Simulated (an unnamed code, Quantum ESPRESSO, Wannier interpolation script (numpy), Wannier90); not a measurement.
# AlFe3: intrinsic Hall effects, part 2 of 2

How large a transverse current does the Berry curvature of AlFe3 drive, and how does it follow the filling?

Quantum ESPRESSO and Wannier90; PBE, plane waves, spinors with spin–orbit coupling; Wannier interpolation.

So far. Step 2 (The state with spin–orbit coupling): The run ends ferromagnetic, in the typed pattern.

## (9) Berry-phase sums

Now the model is summed over the zone. Several meshes show the convergence; the finer ones use the symmetry of the state to skip equivalent points.

A script takes Wannier90's subspace and gauge as they are, with no iterations of its own, and reads the exact spin matrices. Pairs of states closer than 0.02 eV are damped in the spin and orbital sums (the key broadening serves the optics alone). Meshes are rounded to multiples of the Wannier mesh, and the results are averaged over the point group, which imposes its zeros and equalities. Vectors are given as (σ_yz, σ_zx, σ_xy). The axis is that of the majority spin, which the programs print as a positive magnetization (up less down electrons); the magnetic moment of electrons points against their spin, so papers that count along it give the other sign.

File berry.in:

```
seed = w
model = wannier90
reduce_mesh = true
fermi_energy = 15.84452
temperature = 300
threads = 16
electrons = 27
moments = 0.000 0.000 -0.098  0.000 0.000 2.469  -0.000 -0.000 2.144  -0.000 -0.000 2.144
meshes = 28 28 28  64 64 64  96 96 96
outer_window = 6.01 59.04
frozen_window = 6.01 18.84
broadening = 0.2
plane = -0.0 -0.5 -0.5  0 1 0  0 0 1
plane_points = 61
node_window = 0.2
node_mesh = 10
```

Run with:

```
$ python berry.py berry.in
```

Elapsed: 2.1 min, on 16 threads of Intel Xeon 6975P-C (Granite Rapids), shared host; peak memory 0.99 GiB; 22 min of CPU time.

Counting electrons on the dense mesh moves the Fermi energy by -29 meV from the typed one; the mesh and smearing of the self-consistent run and the miss of the model all enter. All sums of the script use the moved value.

The model follows the run's bands within 1.5 eV of the Fermi energy to 12 meV r.m.s. and 104 meV at worst, inside the 50 and 400 meV that were set as limits.

On the meshes from coarse to fine the Hall conductivity along the spin axis at 300 K reads -620, -572 and -651 S/cm. The last step changes it by about 12 %, so the sum is not converged.

On the meshes from coarse to fine the spin Hall component z:xy at 300 K reads -175, -179 and -179 (hbar/e) S/cm. The last step changes it by under 1 %, so at the Fermi energy the sum has settled for this model.

T = 300 K, mesh [96, 96, 96]. Anomalous Hall conductivity, xy against shift of the Fermi energy, zero at the neutral filling:

```
shift of the Fermi energy (eV)  anomalous Hall conductivity, xy (S/cm)
                         -1.50                                    -416
                         -1.35                                     225
                         -1.20                                    -267
                         -1.05                                    -146
                         -0.95                                   -92.4
                         -0.80                                    -614
                         -0.65                                   -1117
                         -0.50                                   -1032
                         -0.35                                    -810
                         -0.20                                    -395
                         -0.05                                    -870
                          0.00                                    -651
                          0.05                                    -378
                          0.20                                   -61.6
                          0.35                                   -62.7
                          0.50                                    -148
                          0.65                                    -193
                          0.80                                    -114
                          0.95                                   -88.2
                          1.05                                    -103
                          1.20                                    -204
                          1.35                                    -300
                          1.50                                    -424
```

T = 300 K, mesh [96, 96, 96]. The anomalous Nernst conductivity, xy by shift of the Fermi energy, zero at the neutral filling:

shift of the Fermi energy (eV), anomalous Nernst conductivity, xy (A/(m K)) and a bar from the least value:
```
    -1.50       1.05 #####################
    -1.40      -5.23 
    -1.35      -4.73 ##
    -1.25       3.85 ##############################
    -1.20       2.77 ##########################
    -1.10      -2.56 #########
    -1.00      -0.14 #################
    -0.95       1.50 ######################
    -0.85       2.72 ##########################
    -0.75       1.97 ########################
    -0.70       2.40 #########################
    -0.60       1.89 ########################
    -0.55      -2.88 ########
    -0.45      -1.23 #############
    -0.35      -1.16 #############
    -0.30      -3.06 #######
    -0.20       1.72 #######################
    -0.10       1.20 #####################
    -0.05      -2.16 ##########
     0.00      -3.52 ######
     0.05      -3.50 ######
     0.10      -1.93 ###########
     0.20      -0.41 ################
     0.30       0.09 ##################
     0.35       0.35 ##################
     0.45       0.32 ##################
     0.55       0.42 ###################
     0.60       0.04 #################
     0.70      -0.37 ################
     0.75      -0.24 ################
     0.85      -0.19 #################
     0.95       0.05 #################
     1.00       0.14 ##################
     1.10       0.31 ##################
     1.20       1.10 #####################
     1.25       1.28 ######################
     1.35      -1.00 ##############
     1.40      -0.90 ##############
     1.50       2.23 #########################
```

Bands and moments of 0 K. Anomalous Nernst conductivity, xy against T:

```
T (K)  anomalous Nernst conductivity, xy (A/(m K))
   50                                       -0.394
  100                                       -0.608
  150                                        -1.59
  200                                        -2.46
  300                                        -3.52
  400                                        -3.90
  500                                        -3.94
```

T = 300 K, mesh [96, 96, 96]. Table of spin Hall conductivity, z:xy by shift of the Fermi energy, zero at the neutral filling:

shift of the Fermi energy (eV), spin Hall conductivity, z:xy ((hbar/e) S/cm) and a bar from the least value:
```
    -1.50         16 ###############
    -1.35         11 ##############
    -1.20        -89 ##########
    -1.05         14 ##############
    -0.95        -32 ############
    -0.80        145 ####################
    -0.65        353 ##############################
    -0.50        136 ####################
    -0.35       -215 ####
    -0.20        -91 ##########
    -0.05       -301 
     0.00       -179 ######
     0.05        -94 #########
     0.20        -11 #############
     0.35          6 ##############
     0.50          8 ##############
     0.65         44 ################
     0.80         67 #################
     0.95         36 ###############
     1.05         48 ################
     1.20         63 #################
     1.35        142 ####################
     1.50        274 ##########################
```

Sign(Ω) log10(1 + |Ω|/Å²), Ω along z of the filled states over k along [0.0, 1.0, 0.0] and k along [0.0, 0.0, 1.0].

Values, 12 rows by 16 columns, each cell a mean:
```
-0.01  0.08  0.11  0.16  0.27  0.66  0.18  0.16  0.37  0.51  0.24  0.20  0.18  0.29  0.27  0.10
 0.10  0.17  0.13  0.20  0.24 -0.11  0.05  0.36  0.05  0.60  0.30  0.64  0.55  0.41  0.52  0.19
 0.15  0.18  0.15  0.08  0.09  0.27  0.16  0.08  0.08  0.08  0.09  0.11  0.14  0.18  0.67  0.13
 0.29  0.45 -0.02  0.20  0.19  0.09  0.07  0.06  0.06  0.06  0.07  0.08  0.10  0.13  0.70  0.15
 0.54 -0.18  0.27  0.18  0.07  0.07  0.06  0.06  0.06  0.06  0.06  0.07  0.08  0.10  0.68  0.41
 0.12  0.25  0.23  0.08  0.06  0.06  0.06  0.06  0.06  0.06  0.06  0.06  0.07  0.10  0.32  0.40
 0.40  0.32  0.10  0.07  0.06  0.06  0.06  0.06  0.06  0.06  0.06  0.06  0.08  0.23  0.25  0.12
 0.41  0.68  0.10  0.08  0.07  0.06  0.06  0.06  0.06  0.06  0.07  0.07  0.18  0.27 -0.18  0.54
 0.15  0.70  0.13  0.10  0.08  0.07  0.06  0.06  0.06  0.07  0.09  0.19  0.20 -0.02  0.45  0.29
 0.13  0.67  0.18  0.14  0.11  0.09  0.08  0.08  0.08  0.16  0.27  0.09  0.08  0.15  0.18  0.15
 0.19  0.52  0.41  0.55  0.64  0.30  0.60  0.05  0.36  0.05 -0.11  0.24  0.20  0.13  0.17  0.10
 0.10  0.27  0.29  0.18  0.20  0.24  0.51  0.37  0.16  0.18  0.66  0.27  0.16  0.11  0.08 -0.01
```
Columns: k along [0.0, 1.0, 0.0] from -0.5 to 0.5; rows upwards: k along [0.0, 0.0, 1.0] from -0.5 to 0.5.

Touching points found near the Fermi energy:

```
     k1       k2       k3  lower band of the model  E - EF (eV)  Chern number (0: line or unresolved)
-0.0096   0.3297   0.3202                       26        0.104                                     0
 0.3297  -0.0096   0.3202                       26        0.104                                     0
 0.3116  -0.2899   0.0217                       26       -0.187                                     0
-0.2899   0.3116   0.0217                       26       -0.187                                     0
-0.3824   0.0224  -0.3599                       26        0.023                                     0
 0.0224  -0.3824  -0.3599                       26        0.023                                     0
 0.2803  -0.3226        0                       27       -0.183                                     0
-0.3226   0.2803        0                       27       -0.183                                     0
 0.2663   0.2663  -0.4056                       26       -0.186                                     0
 0.4306  -0.1608        0                       27       -0.146                                     0
-0.1608   0.4306        0                       27       -0.146                                     0
 0.3174   -0.482  -0.1645                       28       -0.181                                     0
 -0.482   0.3174  -0.1645                       28       -0.181                                     0
 0.1968    0.441        0                       27       -0.049                                     0
  0.441   0.1968        0                       27       -0.049                                     0
 0.4229   0.4049        0                       28        0.047                                     0
 0.3909   0.0272   0.4182                       26        0.013                                     0
 0.0272   0.3909   0.4182                       26        0.013                                     0
 0.4328   0.4328   0.2871                       26       -0.071                                     0
-0.3045  -0.4895    0.206                       28       -0.189                                     0
-0.4895  -0.3045    0.206                       28       -0.189                                     0
-0.4842    0.255  -0.2292                       29       -0.125                                     0
  0.255  -0.4842  -0.2292                       29       -0.125                                     0
-0.2605   0.4815    0.221                       29        -0.12                                     0
 0.4815  -0.2605    0.221                       29        -0.12                                     0
 0.4602  -0.4691  -0.0707                       29       -0.024                                     0
-0.4691   0.4602  -0.0707                       29       -0.024                                     0
-0.1608  -0.1608   0.4085                       27       -0.146                                     0
 0.3226   0.3226  -0.3971                       27       -0.183                                     0
 0.0325  -0.4503   0.1038                       28       -0.064                                     0
-0.4503   0.0325   0.1038                       28       -0.064                                     0
-0.1968  -0.1968   0.2442                       27       -0.049                                     0
 0.4581  -0.3535   0.1045                       29       -0.081                                     0
-0.3535   0.4581   0.1045                       29       -0.081                                     0
-0.2663   0.3281        0                       26       -0.186                                     0
 0.3282  -0.2663        0                       26       -0.186                                     0
 0.4125   0.4125        0                       27         0.05                                     0
-0.3905   0.2952   0.3143                       27        -0.17                                     0
 0.2952  -0.3905   0.3143                       27        -0.17                                     0
-0.3226  -0.3226   0.3971                       27       -0.183                                     0
```

## (10) Spin Hall conductivity by postw90

postw90 gives one component by its own formula, as a check of size and sign.

File w.win:

```
(the same file with)
berry = true
berry_task = shc
shc_method = qiao
berry_kmesh = 28 28 28
shc_alpha = 1
shc_beta = 2
shc_gamma = 3
kubo_adpt_smr = false
kubo_smr_fixed_en_width = 0.05
fermi_energy_min = 14.8445
fermi_energy_max = 16.8445
fermi_energy_step = 0.1
```

Run with:

```
$ OMP_NUM_THREADS=1 mpirun -n 16 postw90.x w > shc.out
```

T = 0 K, mesh [28, 28, 28]. Spin Hall conductivity, z:xy against shift of the Fermi energy, zero at the Fermi energy typed for the model:

| shift of the Fermi energy (eV) | spin Hall conductivity, z:xy ((hbar/e) S/cm) |
| --- | --- |
| -1.000 | -37.2 |
| -0.900 | 65.7 |
| -0.800 | 35.2 |
| -0.700 | 253 |
| -0.600 | 497 |
| -0.500 | -46.6 |
| -0.400 | -212 |
| -0.300 | -40.8 |
| -0.200 | -102 |
| -0.100 | -336 |
| 0.000 | -114 |
| 0.100 | -55.1 |
| 0.200 | -0.5 |
| 0.300 | 6 |
| 0.400 | -3.3 |
| 0.500 | 2.6 |
| 0.600 | 16.3 |
| 0.700 | 75.4 |
| 0.800 | 20.3 |
| 0.900 | 23.8 |
| 1.000 | 9 |

The scan is centred on the Fermi energy typed for the model. At zero temperature and on this coarse mesh it is a rough check: at zero shift it gives -114, and the dense sum at 300 K gave -179 for this component, at a Fermi energy moved by -29 meV. The two also damp close pairs of states differently (0.05 and 0.02 eV), which matters where spin–orbit splittings are that small.

## (11) What came out

```json
{
  "state": "ferromagnetic",
  "anomalous Hall conductivity at 300 K (yz, zx, xy)": "0, 0, -651 S/cm",
  "anomalous Nernst conductivity at 300 K (yz, zx, xy)": "0, 0, -3.52 A/(m K)",
  "spin Hall conductivity z:xy (spin:current,field) at 300 K": "-179 (hbar/e) S/cm",
  "Wannier functions": "62, miss along the path 12 meV r.m.s. near the Fermi energy"
}
```

**Reading.** At 300 K the intrinsic Hall conductivity along the spin axis is -651 S/cm (in doubt, see below). The spin Hall conductivity z:xy is -179 (hbar/e) S/cm. Within ±1.0 eV this spin Hall component is largest in size, about 461, with the Fermi energy shifted by -0.60 eV, and it changes sign in that range; away from zero shift the mesh wasn't checked. In doubt: the Hall value (not converged in the mesh). A shift of the Fermi energy by ±0.1 eV moves the largest component between -936 and -187 S/cm, so doping, disorder or another functional can change it much. The curvature is concentrated in small spots (up to 792 Å² on the map), which is why the sums need dense meshes. In the results only the spin Hall component with the spin along the moments is given; where spin–orbit splittings are small, it also hangs on the damping of close pairs (0.02 eV here). Only the intrinsic part is computed; wherever there are carriers, scattering adds side-jump and skew parts of either sign. The typed magnetic state was kept; it was not shown to be the lowest, and a real sample may order otherwise. The cell comes from a database of computed structures and need not be a phase that has been made.

[Logs and program files are shortened in this print: banners, set-up blocks, solver, clock and traceback lines can be left out without a mark of their own.]

[Logs are printed without paths, hosts, clocks, repeated set-up lines and the standing remarks that a program may print on its own settings, such as how far it seeks lower states.]

[Hosts, paths, dates, database ids (printed as entryN), source tags and the programs' standing remarks are cut or masked in the printed files.]

[Where a cell is said to come from a database of computed structures, the database is the Materials Project.]

[Lattice constants of own cells that a recipe calls measured were typed without a cited source.]

[This study's Quantum ESPRESSO runs used version 7.5.]
